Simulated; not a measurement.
# Angle-resolved view of monolayer LuBrO, part 2 of 4

How far below the vacuum do the levels of monolayer LuBrO lie, and where along the normal do they sit?

DFT, r2SCAN, plane-wave PAW, default files, scalar-relativistic (the session's first sound run).

So far: Starting point; The crystal that the slab is cut from.

### 3. Relaxation

System of this step: LuBrO. The cell holds 6 atoms: 2 Br, 2 Lu and 2 O. Cell: a = 3.765 Å, b = 3.765 Å, c = 20.484 Å, α = 90.0°, β = 90.0°, γ = 90.0°. It derives from LuBrO. How the cell was made: sheets cut from a layered crystal; 1 sheet. Regions: L1, 1 atom (1 Br); L2, 1 atom (1 Lu); L3, 2 atoms (2 O); in, 1 atom (1 Lu); rest, 1 atom (1 Br). Vacuum lies along c.

The cut or typed positions aren't at rest, and spectra shift with geometry, so the relaxation comes first. A dispersion term is on.

input.yaml reads:

```yaml
crystal:
  lattice:
    - [3.7646, 0.0, 0.0]
    - [0.0, 3.7646, 0.0]
    - [0.0, 0.0, 20.4835656]
  atoms:
    - { symbol: Br, position: [0.0, 0.5, 0.633852809] }
    - { symbol: Lu, position: [0.5, 0.0, 0.554144726] }
    - { symbol: O, position: [0.5, 0.5, 0.5] }
    - { symbol: O, position: [0.0, 0.0, 0.5] }
    - { symbol: Lu, position: [0.0, 0.5, 0.445855274] }
    - { symbol: Br, position: [0.5, 0.0, 0.366147191] }
kpoints:
  mp_grid: { grid: [6, 6, 1] }
scf:
  occupations: { method: fermi_dirac, width: 0.02 }
  n_extra_bands: 8
hamiltonian:
  xc: r2scan
  pseudopotentials: { kind: paw }
  dispersion: d3bj
output:
  forces: true
  write_potential: true
  volumetric_format: []
relax:
  f_tol: 0.03
  max_steps: 45
```

Run with:

```
$ dft run input.yaml --threads 4 --pin off --max-ram 12288MiB --backend cpu --events-out ev --progress --plain --runs-dir out
```

Numbers of over 12 decimals in the logs are rounded to 6 here.

Log:

```text
Warning: the engine holds no damping parameters fitted to this dispersion correction and functional, so the run takes those fitted to r2scan beside the three-body term, which d3bj leaves out (hamiltonian.dispersion, under Limitations)
[...]
Crystal: 6 atoms, lattice volume = 290.297 Å³
Basis set: ecut = 500 eV, 7379 PW (Γ), exchange–correlation on 120×120×600 points (64 copies of the dense FFT grid, shifted against one another)
Bands: 46, of which v1, the nominal top of the filled ones, is band 38 counted from 1 (37 counted from 0)
Symmetry: 16 space group operations
[...]
k-points: 10 of 36
[...]
SCF iter   1: F=—  HF=-36224.345714 eV  |F-HF|=—  |Δ(HF+E_count)|=         —  Δρ=5.07e-3  dr2=5.75e-2  dr2_τ=1.88e-1  ethr=1.77e-3  ⟨swp⟩=8.4  Hψ=2118  notcnv=0  defer=1
[...]
SCF iter   6: F=-36224.425131 eV  HF=-36224.425129 eV  |F-HF|=2.51e-6  |Δ(HF+E_count)|=   9.65e-6  Δρ=3.93e-5  dr2=4.00e-6  dr2_τ=4.36e-7  ethr=2.68e-8  ⟨swp⟩=13.1  Hψ=5104  notcnv=0
SCF 1 converged in 6 iterations: F = -36224.425131 eV  dr2 = 4.00e-6
[...]
relax step   1: F+E_penalty+E_count = -36224.42513106 eV  Δ(F+E_penalty+E_count) = +0.000e0 eV  max|allowed force component| = 2.280e-1 eV/Å  Δτ_max = 0.0000 Å  (6 SCF iters, dr2 threshold 2.25e-5 eV, accepted)
[...]
iter 1 solved again at ethr=6.83e-6 eV; its pass at ethr=3.10e-3 eV (dr2=5.19e-3 eV) is discarded
[...]
SCF iter   6: F=-36224.426010 eV  HF=-36224.426010 eV  |F-HF|=1.14e-7  |Δ(HF+E_count)|=   2.91e-7  Δρ=1.82e-5  dr2=7.65e-7  dr2_τ=1.29e-7  ethr=4.27e-9  ⟨swp⟩=12.5  Hψ=4901  notcnv=0
SCF 2 converged in 6 iterations: F = -36224.426010 eV  dr2 = 7.65e-7
[...]
relax step   2: F+E_penalty+E_count = -36224.42600970 eV  Δ(F+E_penalty+E_count) = -8.786e-4 eV  max|allowed force component| = 1.446e-1 eV/Å  Δτ_max = 0.0238 Å  (6 SCF iters, dr2 threshold 3.25e-6 eV, accepted)
SCF iter   1: F=—  HF=-36224.423832 eV  |F-HF|=—  |Δ(HF+E_count)|=         —  Δρ=3.66e-4  dr2=1.22e-3  dr2_τ=6.92e-3  ethr=2.06e-5  ⟨swp⟩=4.0  Hψ=1062  notcnv=0  defer=30
[...]
SCF iter   6: F=-36224.427903 eV  HF=-36224.427903 eV  |F-HF|=1.62e-8  |Δ(HF+E_count)|=   2.65e-7  Δρ=7.29e-6  dr2=1.22e-7  dr2_τ=1.78e-8  ethr=7.42e-10  ⟨swp⟩=11.5  Hψ=4567  notcnv=0
SCF 3 converged in 6 iterations: F = -36224.427903 eV  dr2 = 1.22e-7
relax step   3: F+E_penalty+E_count = -36224.42790300 eV  Δ(F+E_penalty+E_count) = -1.893e-3 eV  max|allowed force component| = 1.857e-3 eV/Å  Δτ_max = 0.0145 Å  (6 SCF iters, dr2 threshold 1.31e-6 eV, accepted)
[...]
SCF iter   2: F=-36224.427903 eV  HF=-36224.427903 eV  |F-HF|=3.09e-9  |Δ(HF+E_count)|=   3.45e-8  Δρ=3.63e-6  dr2=3.26e-8  dr2_τ=2.97e-9  ethr=1.32e-10  ⟨swp⟩=8.1  Hψ=3731  notcnv=0
SCF 4 converged in 2 iterations: F = -36224.427903 eV  dr2 = 3.26e-8
relax step   4: F+E_penalty+E_count = -36224.42790306 eV  Δ(F+E_penalty+E_count) = -5.375e-8 eV  max|allowed force component| = 1.774e-3 eV/Å  Δτ_max = 0.0000 Å  (2 SCF iters, accepted)
NSCF: frozen V_eff on 10 k-points
the band table was solved once a step of the walk had ended and its energy, with any forces and stress, was formed, with the checks that follow a solve (2810 applications of the Hamiltonian). They found nothing against the state; the energy, forces and stress were not computed again (output.eigenvalues in the input reference)
[...]
SCF iter   2: F=-36224.427903 eV  HF=-36224.427903 eV  |F-HF|=5.97e-10  |Δ(HF+E_count)|=   1.43e-8  Δρ=2.44e-6  dr2=1.54e-8  dr2_τ=1.42e-9  ethr=4.29e-11  ⟨swp⟩=10.8  Hψ=3597  notcnv=0
SCF 5 converged in 2 iterations: F = -36224.427903 eV  dr2 = 1.54e-8
[...]
WARN: The output density's exchange-correlation potential varies sharply where the density is thin. Do not read a vacuum level from v_tot or v_xc, or from such a field of the output density. On a cell that repeats whose density bears no net charge and no dipole along the vacuum's axis use v_es (v_loc + v_h of the components); under efield.dipole_correction with no amplitude use v_es + v_field, which holds any externa [...]
SCF converged after 2 iterations
Free energy (F): -36224.427903 eV
[...]
Internal energy: -36224.427903 eV  (E = F + TS)
E sigma→0 (E₀):  -36224.427903 eV
Fermi energy:    1.163720 eV
[...]
--- Forces (eV/Å), atoms counted from 1 ---
  atom   1  Br     0.00000000     0.00000000    -0.00174434
  atom   2  Lu    -0.00000000    -0.00000000    -0.00164281
  atom   3  O     -0.00000000     0.00000000     0.00000000
  atom   4  O     -0.00000000     0.00000000    -0.00000000
  atom   5  Lu    -0.00000000    -0.00000000     0.00164281
  atom   6  Br    -0.00000000     0.00000000     0.00174434
  max |Σ_I F_I| component: 6.72e-27 eV/Å
--- Band table (eV; the first three rows and the last of 10) ---
  k-point 0: bands = [... 34 lower, -1.8465, -1.6885, -1.3792, -1.3792, 3.6900, 3.8783, 5.0197, 5.0405, ... 4 higher]
  k-point 1: bands = [... 34 lower, -1.8141, -1.6873, -1.6454, -1.4338, 4.3012, 4.5265, 5.2598, 5.4042, ... 4 higher]
  k-point 2: bands = [... 34 lower, -1.8119, -1.7920, -1.7056, -1.4763, 5.0605, 5.0638, 5.2783, 5.4098, ... 4 higher]
  k-point 9: bands = [... 34 lower, -1.9208, -1.9208, -1.8564, -1.8564, 4.1971, 4.1971, 5.7438, 5.7438, ... 4 higher]
--- Relaxed structure (4 steps of the walk, 4 accepted, 0 SCFs on fresh bases) ---
  F+E_penalty+E_count = -36224.42790306 eV   max|allowed force component| = 1.774e-3 eV/Å
  atoms:
    - { symbol: Br, position: [0, 0.5, 0.634306] }
    - { symbol: Lu, position: [0.5, 0, 0.553686] }
    - { symbol: O, position: [0.5, 0.5, 0.500000] }
    - { symbol: O, position: [0, 0, 0.500000] }
    - { symbol: Lu, position: [0, 0.5, 0.446314] }
    - { symbol: Br, position: [0.5, 0, 0.365694] }
```

It took 19 s on 4 threads of Intel Xeon Platinum 8375C at 2.90GHz (Ice Lake), shared host; peak memory 1.4 GiB.

Relaxation path:

| step | energy less that of the first step (eV) | largest force component (eV/Å) |
| --- | --- | --- |
| 1 | 0.0000 | 0.2280 |
| 2 | -0.0009 | 0.1446 |
| 3 | -0.0028 | 0.0019 |
| 4 | -0.0028 | 0.0018 |

Forces are held to the 16 operations that the run works with; a distortion that breaks them can't arise in this run.

The relaxed structure:

```cif
data_structure
_symmetry_space_group_name_H-M 'P 1'
_symmetry_Int_Tables_number 1
_cell_length_a 3.7646
_cell_length_b 3.7646
_cell_length_c 20.4836
_cell_angle_alpha 90.000
_cell_angle_beta 90.000
_cell_angle_gamma 90.000
_cell_volume 290.30
loop_
_atom_site_label
_atom_site_type_symbol
_atom_site_fract_x
_atom_site_fract_y
_atom_site_fract_z
_atom_site_occupancy
Br1 Br 0.00000 0.50000 0.63431 1
Lu2 Lu 0.50000 0.00000 0.55369 1
O3 O 0.50000 0.50000 0.50000 1
O4 O 0.00000 0.00000 0.50000 1
Lu5 Lu 0.00000 0.50000 0.44631 1
Br6 Br 0.50000 0.00000 0.36569 1
```

This step gave:

```yaml
free_energy: -36224.4279 eV
fermi_energy: 1.164 eV
gap_on_the_k_mesh: 5.069 eV
ionisation_potential_upper_face: 7.573 eV
upper_vacuum_level_less_the_lowest_empty_level_kohn_sham_affinity: 2.504 eV
ionisation_potential_lower_face: 7.573 eV
```

The relaxation ends 0.5 meV an atom lower, with a largest force component of 0.0018 eV/Å.

### 4. Bands by layer

The main run: bands along the zone's path, the projected DOS and the planar potential.

input.yaml reads:

```yaml
crystal:
  lattice:
    - [3.7646, 0.0, 0.0]
    - [0.0, 3.7646, 0.0]
    - [0.0, 0.0, 20.4835656]
  atoms:
    - { symbol: Br, position: [0.0, 0.5, 0.6343055328] }
    - { symbol: Lu, position: [0.5, 0.0, 0.5536862373] }
    - { symbol: O, position: [0.5, 0.5, 0.5] }
    - { symbol: O, position: [0.0, 0.0, 0.5] }
    - { symbol: Lu, position: [0.0, 0.5, 0.4463137627] }
    - { symbol: Br, position: [0.5, 0.0, 0.3656944672] }
kpoints:
  mp_grid: { grid: [8, 8, 1] }
scf:
  occupations: { method: fermi_dirac, width: 0.02 }
  n_extra_bands: 9
hamiltonian:
  xc: r2scan
  pseudopotentials: { kind: paw }
output:
  forces: true
  write_potential: true
  volumetric_format: []
  efg: { contact_densities: true }
  dos:
    projected: true
    de: 0.05
    e_range: [-30, 12]
    method: { smearing: { sigma: 0.12, scheme: gaussian } }
  eigenstates:
    kpoints:
      - [0.5, 0.5, 0.0]
      - [0.475, 0.475, 0.0]
      - [0.45, 0.45, 0.0]
      - [0.425, 0.425, 0.0]
      - [0.4, 0.4, 0.0]
      - [0.375, 0.375, 0.0]
      # [... 40 more points ...]
      - [0.5, 0.42857143, 0.0]
      - [0.5, 0.46428571, 0.0]
    e_range: [-8.0, 6.0]
    unfold:
      supercell_matrix: [[1, 0, 0], [0, 1, 0], [0, 0, 1]]
      layers:
        axis: 3
        edges: [0.170416, 0.447062, 0.447162, 0.552838, 0.552938, 0.829583]
```

Log:

```text
[...]
Crystal: 6 atoms, lattice volume = 290.297 Å³
Basis set: ecut = 500 eV, 7379 PW (Γ), exchange–correlation on 120×120×600 points (64 copies of the dense FFT grid, shifted against one another)
Bands: 47, of which v1, the nominal top of the filled ones, is band 38 counted from 1 (37 counted from 0)
Symmetry: 16 space group operations
[...]
k-points: 15 of 64
[...]
SCF iter   1: F=—  HF=-36223.822194 eV  |F-HF|=—  |Δ(HF+E_count)|=         —  Δρ=5.08e-3  dr2=5.75e-2  dr2_τ=1.91e-1  ethr=1.77e-3  ⟨swp⟩=8.4  Hψ=3275  notcnv=0  defer=1
[...]
SCF iter   8: F=-36223.901657 eV  HF=-36223.901657 eV  |F-HF|=3.14e-8  |Δ(HF+E_count)|=   6.92e-7  Δρ=3.22e-6  dr2=4.14e-8  dr2_τ=1.81e-9  ethr=1.32e-10  ⟨swp⟩=20.1  Hψ=6998  notcnv=0
SCF 1 converged in 8 iterations: F = -36223.901657 eV  dr2 = 4.14e-8
[...]
SCF converged after 8 iterations
Free energy (F): -36223.901657 eV
[...]
Internal energy: -36223.901657 eV  (E = F + TS)
E sigma→0 (E₀):  -36223.901657 eV
Fermi energy:    1.165026 eV
[...]
--- Forces (eV/Å), atoms counted from 1 ---
  atom   1  Br    -0.00000000     0.00000000     0.03209266
  atom   2  Lu     0.00000000    -0.00000000     0.01450329
  atom   3  O      0.00000000     0.00000000     0.00000000
  atom   4  O      0.00000000     0.00000000    -0.00000000
  atom   5  Lu     0.00000000    -0.00000000    -0.01450329
  atom   6  Br     0.00000000     0.00000000    -0.03209266
  max |Σ_I F_I| component: 6.94e-18 eV/Å
[...]
atom   1  Br V_zz =    -8.846505   η = 0.0000   by run symmetry: allowed
            electrostatic potential = -4901.471445 V   contact ρ = 292997.180806 e/Å³
  atom   2  Lu V_zz =   +20.154783   η = 0.0000   by run symmetry: allowed
            electrostatic potential = -13857.386590 V   contact ρ = 6961520.887749 e/Å³
  atom   3  O  V_zz =    +0.917932   η = 0.0000   by run symmetry: allowed
            electrostatic potential = -615.909161 V   contact ρ = 2150.960944 e/Å³
  atom   4  O  V_zz =    +0.917932   η = 0.0000   by run symmetry: allowed
            electrostatic potential = -615.909161 V   contact ρ = 2150.960944 e/Å³
  atom   5  Lu V_zz =   +20.154783   η = 0.0000   by run symmetry: allowed
            electrostatic potential = -13857.386590 V   contact ρ = 6961520.887749 e/Å³
  atom   6  Br V_zz =    -8.846505   η = 0.0000   by run symmetry: allowed
            electrostatic potential = -4901.471445 V   contact ρ = 292997.180806 e/Å³
--- Band table (eV; the first three rows and the last of 15) ---
  k-point 0: bands = [... 34 lower, -1.8471, -1.6891, -1.3798, -1.3798, 3.6896, 3.8778, 5.0192, 5.0401, ... 5 higher]
  k-point 1: bands = [... 34 lower, -1.8294, -1.6411, -1.6256, -1.4171, 4.0726, 4.2919, 5.1716, 5.2855, ... 5 higher]
  k-point 2: bands = [... 34 lower, -1.7700, -1.7219, -1.6923, -1.4586, 4.7528, 4.9137, 5.4505, 5.4604, ... 5 higher]
  k-point 14: bands = [... 34 lower, -1.9214, -1.9214, -1.8568, -1.8568, 4.1967, 4.1967, 5.7434, 5.7434, ... 5 higher]
```

Elapsed: 18 s, on 4 threads; peak memory 1.5 GiB.

Numbers from this step:

```yaml
free_energy: -36223.9017 eV
fermi_energy: 1.165 eV
share_of_occupied_states_in_no_projected_shell: 0.0021 of the occupied states in the window
ionisation_potential_upper_face: 7.574 eV
upper_vacuum_level_less_the_lowest_empty_level_kohn_sham_affinity: 2.505 eV
ionisation_potential_lower_face: 7.574 eV
```

A(k,E), total over k along the path and E. Zero: valence-band maximum.

Ten even steps from '0' (0.1 eV⁻¹) to '9' (16.7 eV⁻¹), each cell a mean:
```
432111122111111100011111232234
000000001111011122222221000000
000000111001110011111111100000
111111000110001100000000011111
000000000001110000000000000000
000000000000000000000000000000
000000000000000000000000000000
000000000000000000000000000000
000000000000000000000000000000
000000000000000000000000000000
000000000000000000000000000000
000000000000000000000000000000
000000000000000000000000000000
222222212223333333221111011122
333322223332222211122334443333
000112222111111233222122221100
999999999888888889889988789999
766654444444444444444445556667
000012222222122222334432211000
000111111111111111000001111000
111000000000000000000000000111
000000000000000000000000000000
```
Columns: k along the path (Å⁻¹) from 0 to 2.85; rows upwards: E (eV) from -5.16 to 7.63.

A(k,E), top over k along the path and E. Zero: valence-band maximum.

Ten even steps from '0' (0.01 eV⁻¹) to '9' (5.17 eV⁻¹), each cell a mean:
```
432111132211111100011111333234
000000001111011222222221000000
000000111101110112111111100000
222111000110001100000000011222
000000000001110000000000000000
000000000000000000000000000000
000000000000000000000000000000
000000000000000000000000000000
000000000000000000000000000000
000000000000000000000000000000
000000000000000000000000000000
000000000000000000000000000000
000000000000000000000000000000
111111111223433333332221011111
222222234443333211122334432222
000112332211112333221112221000
999999887777777778777777778999
665543333333333333333334445566
000001110000000001122221110000
000000000000000000000000000000
000000000000000000000000000000
000000000000000000000000000000
```
Columns: k along the path (Å⁻¹) from 0 to 2.85; rows upwards: E (eV) from -5.16 to 7.63.

A(k,E), middle over k along the path and E. Zero: valence-band maximum.

Ten even steps from '_' (0.0 eV⁻¹) to '@' (7.1 eV⁻¹), each cell a mean:
```
----::........::....__________________..........::::::::----
__________________....______....::::::::::::....____________
______________....____......________________....____________
________..__________________________________________________
____________________________________________________________
____________________________________________________________
____________________________________________________________
____________________________________________________________
____________________________________________________________
____________________________________________________________
____________________________________________________________
____________________________________________________________
____________________________________________________________
::::::::::::::::::::::::::::::::::::..____________....::::::
======--::........................__..::::::----============
____......::............__......::::--::::::::::::......____
%%%%%%%%%%@@@@@@@@@@@@@@@@@@@@@@@@@@@@@@@@@@@@%%%%%%%%%%%%%%
**********++++==++++++++++++++++++++++++++++++++++**********
______..::--==========------======++++++++++++--::::..______
__....::::....::::::::::::::::::::....______..::--::::....__
::::::....______________..__________________________..::::--
____________________________________________________________
```
Columns: k along the path (Å⁻¹) from 0 to 2.85; rows upwards: E (eV) from -5.16 to 7.63.

Peaks of A(k,E) at the labelled points: for each region the eleven nearest the zero at most, each over 6 % of that point's highest, and the highest may be left out; weight and spread sum the levels within three half widths or 0.3 eV, so near peaks share levels. Peaks of the spectral function, the first 40 of 83 rows:

| point | weight on | E (eV) | A (1/eV) | weight near the peak | rms spread of levels (eV) |
| --- | --- | --- | --- | --- | --- |
| M | total | -4.18 | 6.522 | 2 | 0 |
| M | total | -2.52 | 13.25 | 8 | 0.146 |
| M | total | -2.16 | 33.64 | 14 | 0.08 |
| M | total | -0.8 | 7.91 | 4 | 0.135 |
| M | total | -0.52 | 12.36 | 6 | 0.145 |
| M | total | 5.58 | 6.4 | 2 | 0 |
| M | total | 7.12 | 7.389 | 4 | 0.149 |
| M | total | 7.44 | 9.645 | 4 | 0.064 |
| M | top | -2.16 | 10.09 | 4.505 | 0.085 |
| M | top | -0.8 | 1.316 | 1.111 | 0.115 |
| M | top | -0.54 | 3.235 | 1.277 | 0.116 |
| M | top | 5.58 | 2.679 | 0.84 | 0 |
| M | top | 7.12 | 2.091 | 1.211 | 0.148 |
| M | top | 7.44 | 3.211 | 1.356 | 0.064 |
| M | top | 7.52 | 3.202 | 1.356 | 0.064 |
| M | middle | -4.18 | 5.543 | 1.724 | 0 |
| M | middle | -2.52 | 6.433 | 2.995 | 0.132 |
| M | middle | -2.16 | 13.36 | 4.95 | 0.066 |
| M | middle | -0.82 | 5.318 | 1.773 | 0.102 |
| M | middle | -0.5 | 6.448 | 1.976 | 0.023 |
| M | middle | 5.58 | 1.04 | 0.319 | 0 |
| M | middle | 7.12 | 3.198 | 1.574 | 0.147 |
| M | middle | 7.44 | 3.219 | 1.288 | 0.064 |
| Γ | total | -4.1 | 3.485 | 1 | 0 |
| Γ | total | -3.42 | 6.859 | 2 | 0 |
| Γ | total | -2.88 | 4.544 | 1 | 0 |
| Γ | total | -2.16 | 31.77 | 12 | 0.063 |
| Γ | total | -1.38 | 4.235 | 1 | 0 |
| Γ | total | -0.84 | 7.377 | 2 | 0 |
| Γ | total | -0.46 | 8.198 | 3 | 0.074 |
| Γ | total | 0 | 7.133 | 2 | 0 |
| Γ | total | 5.08 | 3.987 | 2 | 0.094 |
| Γ | total | 5.24 | 4.005 | 2 | 0.094 |
| Γ | total | 6.4 | 6.465 | 2 | 0.01 |
| Γ | top | -4.1 | 0.593 | 0.171 | 0 |
| Γ | top | -2.16 | 8.457 | 3.195 | 0.062 |
| Γ | top | -1.38 | 1.729 | 0.45 | 0 |
| Γ | top | -0.84 | 2.307 | 0.601 | 0 |
| Γ | top | -0.46 | 3.702 | 1.352 | 0.071 |
| Γ | top | 0 | 1.954 | 0.519 | 0 |

The DOS has structure finer than the step of the table below, so its rows give means over 1 eV, whole bins alone (the curve runs from -27.4 to 7.87 eV). Peaks (eV: height): total -25.2: 25.3, -13.4: 10.9, -2.1: 72.2, -0.5: 15.0; Lu 4f -2.1: 67.3; Br 4p -2.3: 3.93, -1.5: 4.46, -0.9: 5.73, -0.5: 9.33; O 2p -3.0: 4.93, -1.5: 1.66, -0.9: 3.88, -0.4: 4.20; Lu 5d 6.3: 3.44, 6.9: 4.61, 7.3: 4.86, 7.8: 4.86.

* holds the states left over by the projection beside any projected weight of its own. Table of DOS by E, zero at the valence-band maximum; means over each step; 7 of 10 lines; values in states/eV/cell:

| E (eV) | total | Lu 4f | Br 4p | O 2p | Lu 5d | Lu 6s | Lu 6p* |
| --- | --- | --- | --- | --- | --- | --- | --- |
| -26 | 3.26 | 2.2e-4 | 0.00685 | 0.0232 | 0.0458 | 0.0214 | 0 |
| -25 | 8.74 | 2.1e-4 | 0.00984 | 0.118 | 0.0356 | 0.0132 | 0 |
| -24 | 0 | 0 | 0 | 0 | 0 | 0 | 0 |
| -23 | 0 | 0 | 0 | 0 | 0 | 0 | 0 |
| -22 | 0 | 0 | 0 | 0 | 0 | 0 | 0 |
| -21 | 0 | 0 | 0 | 0 | 0 | 0 | 0 |
| -20 | 0 | 0 | 0 | 0 | 0 | 0 | 0 |
| -19 | 0 | 0 | 0 | 0 | 0 | 0 | 0 |
| -18 | 0.0841 | 1.9e-4 | 7.9e-5 | 4.4e-5 | 0.00267 | 0.0167 | 0.00570 |
| -17 | 3.87 | 0.0135 | 0.00182 | 0.00296 | 0.468 | 0.174 | 0.247 |
| -16 | 0.0424 | 1.0e-4 | 4.4e-5 | 7.4e-6 | 0.00538 | 2.0e-4 | 0.00352 |
| -15 | 0 | 0 | 0 | 0 | 0 | 0 | 0 |
| -14 | 1.20 | 3.5e-4 | 0.00190 | 0.00136 | 0.0716 | 0.0659 | 0.00321 |
| -13 | 2.80 | 9.9e-4 | 0.00457 | 0.00218 | 0.232 | 0.0517 | 0.00565 |
| -12 | 0 | 0 | 0 | 0 | 0 | 0 | 0 |
| -11 | 0 | 0 | 0 | 0 | 0 | 0 | 0 |
| -10 | 0 | 0 | 0 | 0 | 0 | 0 | 0 |
| -9 | 0 | 0 | 0 | 0 | 0 | 0 | 0 |
| -8 | 0 | 0 | 0 | 0 | 0 | 0 | 0 |
| -7 | 0 | 0 | 0 | 0 | 0 | 0 | 0 |
| -6 | 0 | 0 | 0 | 0 | 0 | 0 | 0 |
| -5 | 1.4e-4 | 0 | 0 | 8.8e-5 | 2.6e-5 | 7.5e-6 | 2.5e-6 |
| -4 | 2.57 | 0.201 | 0.223 | 1.51 | 0.434 | 0.134 | 0.0332 |
| -3 | 8.26 | 2.88 | 0.799 | 3.48 | 0.850 | 0.108 | 0.0984 |
| -2 | 28.2 | 23.4 | 2.94 | 1.04 | 0.584 | 0.113 | 0.0531 |
| -1 | 8.52 | 1.18 | 4.42 | 2.26 | 0.479 | 0.0716 | 0.0688 |
| 0 | 4.44 | 0.270 | 2.46 | 1.53 | 0.128 | 0.00604 | 0.0439 |
| 1 | 0 | 0 | 0 | 0 | 0 | 0 | 0 |
| 2 | 0 | 0 | 0 | 0 | 0 | 0 | 0 |
| 3 | 0 | 0 | 0 | 0 | 0 | 0 | 0 |
| 4 | 0 | 0 | 0 | 0 | 0 | 0 | 0 |
| 5 | 0.287 | 0 | 0.00309 | 0.00778 | 0.142 | 0.0928 | 0.0297 |
| 6 | 3.58 | 0.00130 | 0.0612 | 0.144 | 2.57 | 0.428 | 0.291 |
| 7 | 5.52 | 0.00255 | 0.279 | 0.188 | 3.72 | 0.378 | 0.676 |

(Continued in part 3 of 4.)

[Logs are printed without paths, hosts, clocks, repeated set-up lines and the standing remarks that a program may print on its own settings, such as how far it seeks lower states.]

[Hosts, paths, dates, database ids (printed as entryN), source tags and the programs' standing remarks are cut or masked in the printed files.]

[Maps of the electrostatic potential energy from the program leave out the sawtooth potential of an applied field or a dipole correction, so their vacuum need not be flat; work functions include it.]
